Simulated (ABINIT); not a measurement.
## TlBr (Pm-3m): G0W0 in ABINIT against the screening cutoff in the self-energy

Aim: move the screening cutoff in the self-energy of a G0W0 run on TlBr (Pm-3m) over a wide range.

Program: ABINIT 10.8.3. Level of theory: PBE and many-body steps on it, plane waves. Results are calculated unless marked as measured.

**1. The structure**

Symmetry: Pm-3m, No. 221, cubic system. The conventional cell has a = 3.980 Å, b = 3.980 Å, c = 3.980 Å, α = 90.00°, β = 90.00°, γ = 90.00°. Nearest to Tl lie 8 Br at 3.45 Å. Br has 8 Tl at 3.45 Å nearest. Farther neighbours and most contacts between anions are not listed.

The cell and positions come from the Crystallography Open Database and are kept as given unless a step says otherwise. Spin-orbit coupling is left out unless a step names it.

**2. Screening, 4×4×4 mesh, 575 bands, screening to 326.5 eV**

This step: ABINIT 10.8.3; RPA screening on PBE, plane waves, norm-conserving pseudopotentials.

The RPA dielectric matrix is built and inverted for each q.

Input file run.abi:

```
acell 3*1.0 Angstrom
rprim 
  3.980000000000 0.000000000000 0.000000000000
  0.000000000000 3.980000000000 0.000000000000
  0.000000000000 0.000000000000 3.980000000000
ntypat 2
znucl 81 35
natom 2
typat 1 2
xred 
  0.000000000000 0.000000000000 0.000000000000
  0.500000000000 0.500000000000 0.500000000000
pp_dirpath "pseudos"
pseudos "Tl.upf, Br.upf"
ecut 27
ngkpt 4 4 4
nshiftk 1
shiftk 0 0 0
kptopt 1
chksymbreak 0
istwfk *1
occopt 1
irdwfk 1
optdriver 3
nband 575
ecuteps 12
inclvkb 2
awtr 1
symchi 1
indata_prefix "in"
outdata_prefix "out"
tmpdata_prefix "tmp"
```

The run is started by

```console
$ OMP_NUM_THREADS=1 mpirun -n 4 abinit run.abi > log
```

The program printed:

```text
.Version 10.8.3 of ABINIT. v10.8.2 released Aug 2026.

 Symmetries : space group Pm -3 m (#221); Bravais cP (primitive cubic)
[... echo of the input left out ...]
== DATASET  1 ==================================================================
-   mpi_nproc: 4, omp_nthreads: 1 (-1 if OMP is not activated)

--- !DatasetInfo
iteration_state: {dtset: 1, }
dimensions: {natom: 2, nkpt: 10, mband: 575, nsppol: 1, nspinor: 1, nspden: 1, mpw: 2897, }
cutoff_energies: {ecut:  27.0, pawecutdg:  -1.0, }
electrons: {nelect:   2.00000000E+01, charge:   0.00000000E+00, occopt:   1.00000000E+00, tsmear:   1.00000000E-02, }

 SCREENING: Calculation of the susceptibility and dielectric matrices

 Based on a program developped by R.W. Godby, V. Olevano, G. Onida, and L. Reining.
 Incorporated in ABINIT by V. Olevano, G.-M. Rignanese, and M. Torrent.
.Using double precision arithmetic ; gwpc =  8

[... cell and pseudopotentials left out ...]
--------------------------------------------------------------------------------

 ==== K-mesh for the wavefunctions ====
 Number of points in the irreducible wedge :    10
[... list of points left out ...]
 Together with 48 symmetry operations and time-reversal symmetry
 yields    64 points in the full Brillouin Zone.

 ==== Q-mesh for the screening function ====
 Number of points in the irreducible wedge :    10
[... list of points left out ...]
 Together with 48 symmetry operations and time-reversal symmetry
 yields    64 points in the full Brillouin Zone.

 setmesh: FFT mesh size selected  =    30x   30x   30
          total number of points  =        27000

 vcoul_init : cutoff-mode = AUXILIARY_FUNCTION
 q-points for optical limit:   1
     1)      0.000010    0.000020    0.000030

- screening: taking advantage of time-reversal symmetry
- Maximum band index for partially occupied states nbvw = 10
- Remaining bands to be divided among processors   nbcw = 565
- Number of bands treated by each node ~141

 Number of electrons calculated from density =   20.0000; Expected =   20.0000
 average of density, n =  0.047009
 r_s =    1.7189
 omega_plasma =   20.9145 [eV]

 calculating chi0 at frequencies [eV] :
  1    0.000000E+00    0.000000E+00
  2    0.000000E+00    2.091451E+01

--------------------------------------------------------------------------------
  q-point number  1        q = ( 0.000000, 0.000000, 0.000000) [r.l.u.]
--------------------------------------------------------------------------------
[... chi0 elements left out ...]
 For q-point:  0.000010 0.000020 0.000030
  dielectric constant =   6.5308
  dielectric constant without local fields =   7.7115

  Average fulfillment of the sum rule on Im[epsilon] for q-point    1 :    146.27  [%]
[... wings left out ...]
  q-point number  2        q = ( 0.250000, 0.000000, 0.000000) [r.l.u.]
--------------------------------------------------------------------------------
[... chi0 elements left out ...]
  Average fulfillment of the sum rule on Im[epsilon] for q-point    2 :    167.19  [%]

 [... 8 further q-points ...]
```

Wall time 6.9 min (4 MPI ranks of AMD EPYC 7R13 (Zen 3), shared host); peak memory 3.5 GiB.

Numbers from this step:

```yaml
eps_infinity_with_local_fields_on_this_mesh_along_the_program_s_q_direction: 6.531
the_same_without_local_fields: 7.712
plasma_frequency: 20.91 eV
plane_waves_in_the_screening_matrix: 847
```

Local fields lower ε∞ by 15 %. On a Γ-centred mesh this coarse the value itself is usually too large, while a short band sum pulls it down.

**3. 1.2 Ha**

This step: G0W0 on PBE, plane waves, norm-conserving pseudopotentials.

Changes to run.abi since step 2:

```diff
@@ -23,8 +23,17 @@
 irdwfk 1
-optdriver 3
+optdriver 4
 nband 575
-ecuteps 12
-inclvkb 2
-awtr 1
-symchi 1
+gwcalctyp 0
+ecutsigx 27
+symsigma 1
+nkptgw 2
+kptgw 
+  0.5000000000 0.0000000000 0.0000000000
+  0.0000000000 0.0000000000 0.0000000000
+bdgw 
+  8 13
+  8 12
+ecuteps 1.2
+irdscr 1
+ppmodel 1
 indata_prefix "in"
```

The program printed:

```text
.Version 10.8.3 of ABINIT. v10.8.2 released Aug 2026.

 Symmetries : space group Pm -3 m (#221); Bravais cP (primitive cubic)
[... echo of the input left out ...]
== DATASET  1 ==================================================================
-   mpi_nproc: 4, omp_nthreads: 1 (-1 if OMP is not activated)

--- !DatasetInfo
iteration_state: {dtset: 1, }
dimensions: {natom: 2, nkpt: 10, mband: 575, nsppol: 1, nspinor: 1, nspden: 1, mpw: 2897, }
cutoff_energies: {ecut:  27.0, pawecutdg:  -1.0, }
electrons: {nelect:   2.00000000E+01, charge:   0.00000000E+00, occopt:   1.00000000E+00, tsmear:   1.00000000E-02, }

 SIGMA: Calculation of the GW corrections

 Based on a program developped by R.W. Godby, V. Olevano, G. Onida, and L. Reining.
 Incorporated in ABINIT by V. Olevano, G.-M. Rignanese, and M. Torrent.
.Using double precision arithmetic ; gwpc =  8

[... cell and pseudopotentials left out ...]
--------------------------------------------------------------------------------

 ==== K-mesh for the wavefunctions ====
 Number of points in the irreducible wedge :    10
[... list of points left out ...]
 Together with 48 symmetry operations and time-reversal symmetry
 yields    64 points in the full Brillouin Zone.

 ==== Q-mesh for screening function ====
 Number of points in the irreducible wedge :    10
[... list of points left out ...]
 Together with 48 symmetry operations and time-reversal symmetry
 yields    64 points in the full Brillouin Zone.

 vcoul_init : cutoff-mode = AUXILIARY_FUNCTION
 q-points for optical limit:   1
     1)      0.000010    0.000020    0.000030
 setmesh: FFT mesh size selected  =    36x   36x   36
          total number of points  =        46656

 Number of electrons calculated from density =   20.0000; Expected =   20.0000
 average of density, n =  0.047009
 r_s =    1.7189
 omega_plasma =   20.9145 [eV]

 === KS Band Gaps ===
  >>>> For spin  1
   Minimum direct gap =   1.8632 [eV], located at k-point      :   0.5000  0.0000  0.0000
   Fundamental gap    =   1.8632 [eV], Top of valence bands at :   0.5000  0.0000  0.0000
                                       Bottom of conduction at :   0.5000  0.0000  0.0000
 SIGMA fundamental parameters:
 PLASMON POLE MODEL  1
 number of plane-waves for SigmaX                 2897
 number of plane-waves for SigmaC and W             27
 number of plane-waves for wavefunctions          2897
 number of bands                                   575
 number of independent spin polarizations            1
 number of spinorial components                      1
 number of k-points in IBZ                          10
 number of q-points in IBZ                          10
 number of symmetry operations                      48
 number of k-points in BZ                           64
 number of q-points in BZ                           64
 number of frequencies for dSigma/dE                 9
 frequency step for dSigma/dE [eV]                0.25
 number of omega for Sigma on real axis              0
 max omega for Sigma on real axis  [eV]           0.00
 zcut for avoiding poles [eV]                     0.10

 EPSILON^-1 parameters (SCR file):
 dimension of the eps^-1 matrix on file            847
 dimension of the eps^-1 matrix used                27
 number of plane-waves for wavefunctions          2897
 number of bands                                   575
 number of q-points in IBZ                          10
 number of frequencies                               2
 number of real frequencies                          1
 number of imag frequencies                          1

 matrix elements of self-energy operator (all in [eV])

 Perturbative Calculation

--- !SelfEnergy_ee
iteration_state: {dtset: 1, }
kpoint     : [   0.500,    0.000,    0.000, ]
spin       : 1
KS_gap     :    1.863
QP_gap     :    2.397
Delta_QP_KS:    0.534
data: !SigmaeeData |
     Band     E0 <VxcDFT>   SigX SigC(E0)      Z dSigC/dE  Sig(E)    E-E0       E
        8   1.391 -13.039 -16.517   2.829   0.800  -0.250 -13.558  -0.519   0.873
        9   1.391 -13.039 -16.517   2.829   0.800  -0.250 -13.558  -0.519   0.873
       10   2.190 -13.337 -15.807   1.812   0.812  -0.232 -13.871  -0.534   1.656
       11   4.053  -8.631  -5.809  -2.822   0.827  -0.209  -8.631  -0.000   4.053
       12   7.964  -9.444  -5.852  -3.288   0.819  -0.221  -9.195   0.249   8.213
       13   7.964  -9.444  -5.852  -3.288   0.819  -0.221  -9.195   0.249   8.213

--- !SelfEnergy_ee
iteration_state: {dtset: 1, }
kpoint     : [   0.000,    0.000,    0.000, ]
spin       : 1
KS_gap     :    8.318
QP_gap     :    9.365
Delta_QP_KS:    1.047
data: !SigmaeeData |
     Band     E0 <VxcDFT>   SigX SigC(E0)      Z dSigC/dE  Sig(E)    E-E0       E
        8   0.893 -12.379 -16.109   2.889   0.797  -0.255 -13.050  -0.670   0.222
        9   0.893 -12.379 -16.109   2.889   0.797  -0.255 -13.050  -0.670   0.222
       10   0.893 -12.379 -16.109   2.889   0.797  -0.255 -13.050  -0.670   0.222
       11   9.211  -8.096  -3.650  -3.987   0.821  -0.218  -7.719   0.377   9.588
       12   9.211  -8.096  -3.650  -3.987   0.821  -0.218  -7.719   0.377   9.588

== END DATASET(S) ==============================================================
================================================================================

 -outvars: echo values of variables after computation  --------
           etotal      0.0000000000E+00
            nband         575
             nkpt          10
          spgroup         221
 [... the other variables as echoed above ...]

 Calculation completed.
```

Wall time 7.4 s (4 MPI ranks); peak memory 1.8 GiB.

Numbers from this step:

| Property | Result |
| --- | --- |
| G0W0 gap on the points computed | 2.397 eV |
| starting gap on the mesh | 1.863 eV |
| k of the valence top | 0.5, 0, 0 |
| k of the conduction bottom | 0.5, 0, 0 |
| Z at the valence top | 0.812 |
| Z at the conduction bottom | 0.827 |
| least direct G0W0 gap on the computed points | 2.397 eV |

**4. 2.4 Ha**

Changes to run.abi since step 3:

```diff
@@ -35,3 +35,3 @@
   8 12
-ecuteps 1.2
+ecuteps 2.4
 irdscr 1
```

The program printed:

```text
.Version 10.8.3 of ABINIT. v10.8.2 released Aug 2026.

 Symmetries : space group Pm -3 m (#221); Bravais cP (primitive cubic)
[... echo of the input left out ...]
== DATASET  1 ==================================================================
-   mpi_nproc: 4, omp_nthreads: 1 (-1 if OMP is not activated)

--- !DatasetInfo
iteration_state: {dtset: 1, }
dimensions: {natom: 2, nkpt: 10, mband: 575, nsppol: 1, nspinor: 1, nspden: 1, mpw: 2897, }
cutoff_energies: {ecut:  27.0, pawecutdg:  -1.0, }
electrons: {nelect:   2.00000000E+01, charge:   0.00000000E+00, occopt:   1.00000000E+00, tsmear:   1.00000000E-02, }

 SIGMA: Calculation of the GW corrections

 Based on a program developped by R.W. Godby, V. Olevano, G. Onida, and L. Reining.
 Incorporated in ABINIT by V. Olevano, G.-M. Rignanese, and M. Torrent.
.Using double precision arithmetic ; gwpc =  8

[... cell and pseudopotentials left out ...]
--------------------------------------------------------------------------------

 ==== K-mesh for the wavefunctions ====
 Number of points in the irreducible wedge :    10
[... list of points left out ...]
 Together with 48 symmetry operations and time-reversal symmetry
 yields    64 points in the full Brillouin Zone.

 ==== Q-mesh for screening function ====
 Number of points in the irreducible wedge :    10
[... list of points left out ...]
 Together with 48 symmetry operations and time-reversal symmetry
 yields    64 points in the full Brillouin Zone.

 vcoul_init : cutoff-mode = AUXILIARY_FUNCTION
 q-points for optical limit:   1
     1)      0.000010    0.000020    0.000030
 setmesh: FFT mesh size selected  =    36x   36x   36
          total number of points  =        46656

 Number of electrons calculated from density =   20.0000; Expected =   20.0000
[...]
number of omega for Sigma on real axis              0
 max omega for Sigma on real axis  [eV]           0.00
 zcut for avoiding poles [eV]                     0.10

 EPSILON^-1 parameters (SCR file):
 dimension of the eps^-1 matrix on file            847
 dimension of the eps^-1 matrix used                81
 number of plane-waves for wavefunctions          2897
 number of bands                                   575
 number of q-points in IBZ                          10
 number of frequencies                               2
 number of real frequencies                          1
 number of imag frequencies                          1

 matrix elements of self-energy operator (all in [eV])

 Perturbative Calculation

--- !SelfEnergy_ee
iteration_state: {dtset: 1, }
kpoint     : [   0.500,    0.000,    0.000, ]
spin       : 1
KS_gap     :    1.863
QP_gap     :    2.677
Delta_QP_KS:    0.814
data: !SigmaeeData |
     Band     E0 <VxcDFT>   SigX SigC(E0)      Z dSigC/dE  Sig(E)    E-E0       E
        8   1.391 -13.039 -16.517   2.520   0.789  -0.268 -13.794  -0.755   0.637
        9   1.391 -13.039 -16.517   2.520   0.789  -0.268 -13.794  -0.755   0.637
       10   2.190 -13.337 -15.807   1.423   0.800  -0.250 -14.175  -0.838   1.352
[...]
--- !SelfEnergy_ee
iteration_state: {dtset: 1, }
kpoint     : [   0.000,    0.000,    0.000, ]
spin       : 1
KS_gap     :    8.318
QP_gap     :    9.500
Delta_QP_KS:    1.182
data: !SigmaeeData |
     Band     E0 <VxcDFT>   SigX SigC(E0)      Z dSigC/dE  Sig(E)    E-E0       E
[...]
11   9.211  -8.096  -3.650  -4.079   0.819  -0.221  -7.795   0.300   9.511
       12   9.211  -8.096  -3.650  -4.079   0.819  -0.221  -7.795   0.300   9.511

== END DATASET(S) ==============================================================
================================================================================

 -outvars: echo values of variables after computation  --------
           etotal      0.0000000000E+00
            nband         575
             nkpt          10
          spgroup         221
 [... the other variables as echoed above ...]

 Calculation completed.
```

Run time: 13 s. Hardware: 4 MPI ranks; peak memory 1.8 GiB.

This step gave:

```
G0W0 gap on the points computed              : 2.678 eV
starting gap on the mesh                     : 1.863 eV
k of the valence top                         : 0.5, 0, 0
k of the conduction bottom                   : 0.5, 0, 0
Z at the valence top                         : 0.8
Z at the conduction bottom                   : 0.823
least direct G0W0 gap on the computed points : 2.678 eV
```

**5. 4.2 Ha**

The self-energy is evaluated for the states that the input lists, and the levels follow from it, in one-shot runs by the linearised quasiparticle equation.

Changes to run.abi since step 4:

```diff
@@ -35,3 +35,3 @@
   8 12
-ecuteps 2.4
+ecuteps 4.2
 irdscr 1
```

The program printed:

```text
.Version 10.8.3 of ABINIT. v10.8.2 released Aug 2026.

 Symmetries : space group Pm -3 m (#221); Bravais cP (primitive cubic)
[... echo of the input left out ...]
== DATASET  1 ==================================================================
-   mpi_nproc: 4, omp_nthreads: 1 (-1 if OMP is not activated)

--- !DatasetInfo
iteration_state: {dtset: 1, }
dimensions: {natom: 2, nkpt: 10, mband: 575, nsppol: 1, nspinor: 1, nspden: 1, mpw: 2897, }
cutoff_energies: {ecut:  27.0, pawecutdg:  -1.0, }
[...]
Band     E0 <VxcDFT>   SigX SigC(E0)      Z dSigC/dE  Sig(E)    E-E0       E
[...]
11   9.211  -8.096  -3.650  -4.106   0.819  -0.222  -7.818   0.278   9.489
       12   9.211  -8.096  -3.650  -4.106   0.819  -0.222  -7.818   0.278   9.489

== END DATASET(S) ==============================================================
================================================================================

 -outvars: echo values of variables after computation  --------
           etotal      0.0000000000E+00
            nband         575
             nkpt          10
          spgroup         221
 [... the other variables as echoed above ...]

 Calculation completed.
```

Run time: 34 s. Hardware: 4 MPI ranks; peak memory 2.1 GiB.

This step gave:

```yaml
g0w0_gap_on_the_points_computed: 2.81 eV
starting_gap_on_the_mesh: 1.863 eV
k_of_the_valence_top: 0.5, 0, 0
k_of_the_conduction_bottom: 0.5, 0, 0
least_direct_g0w0_gap_on_the_computed_points: 2.81 eV
```

The gap on the mesh goes from 1.86 eV to 2.81 eV, a correction of +0.95 eV.

**6. 6 Ha**

Changes to run.abi since step 5:

```diff
@@ -35,3 +35,3 @@
   8 12
-ecuteps 4.2
+ecuteps 6
 irdscr 1
```

The program printed:

```text
.Version 10.8.3 of ABINIT. v10.8.2 released Aug 2026.

 Symmetries : space group Pm -3 m (#221); Bravais cP (primitive cubic)
[... echo of the input left out ...]
== DATASET  1 ==================================================================
-   mpi_nproc: 4, omp_nthreads: 1 (-1 if OMP is not activated)

--- !DatasetInfo
iteration_state: {dtset: 1, }
dimensions: {natom: 2, nkpt: 10, mband: 575, nsppol: 1, nspinor: 1, nspden: 1, mpw: 2897, }
cutoff_energies: {ecut:  27.0, pawecutdg:  -1.0, }
[...]
Band     E0 <VxcDFT>   SigX SigC(E0)      Z dSigC/dE  Sig(E)    E-E0       E
[...]
11   9.211  -8.096  -3.650  -4.120   0.818  -0.222  -7.829   0.266   9.477
       12   9.211  -8.096  -3.650  -4.120   0.818  -0.222  -7.829   0.266   9.477

== END DATASET(S) ==============================================================
================================================================================

 -outvars: echo values of variables after computation  --------
           etotal      0.0000000000E+00
            nband         575
             nkpt          10
          spgroup         221
 [... the other variables as echoed above ...]

 Calculation completed.
```

Elapsed: 87 s, on 4 MPI ranks; peak memory 2.2 GiB; 5.8 min of CPU time.

Numbers from this step:

* G0W0 gap on the points computed: 2.879 eV
* starting gap on the mesh: 1.863 eV
* k of the valence top: 0.5, 0, 0
* k of the conduction bottom: 0.5, 0, 0
* least direct G0W0 gap on the computed points: 2.879 eV

Against the run before, the gap moves by +0.069 eV.

(Part 1 of 2 ends here.)

[Paths, hosts, dates, memory and timing lines, banners, echoed tables and standing remarks are left out of the program output.]

[Logs are printed without paths, hosts, clocks, repeated set-up lines and the standing remarks that a program may print on its own settings, such as how far it seeks lower states.]

[Runs of the session that timed out or met a known fault of the program may be left out.]

[Hosts, paths, dates, database ids (printed as entryN), source tags and the programs' standing remarks are cut or masked in the printed files.]

[G0W0 gaps are taken among the corrected bands and points alone; a level outside them can change the order at an edge.]

[Where the unnamed code stands beside ABINIT at settings called matched, ABINIT's density can come from a denser mesh and the files from another edition; pairs whose starting gaps differed by over 0.03 eV were left out, so agreement reads better than it is.]
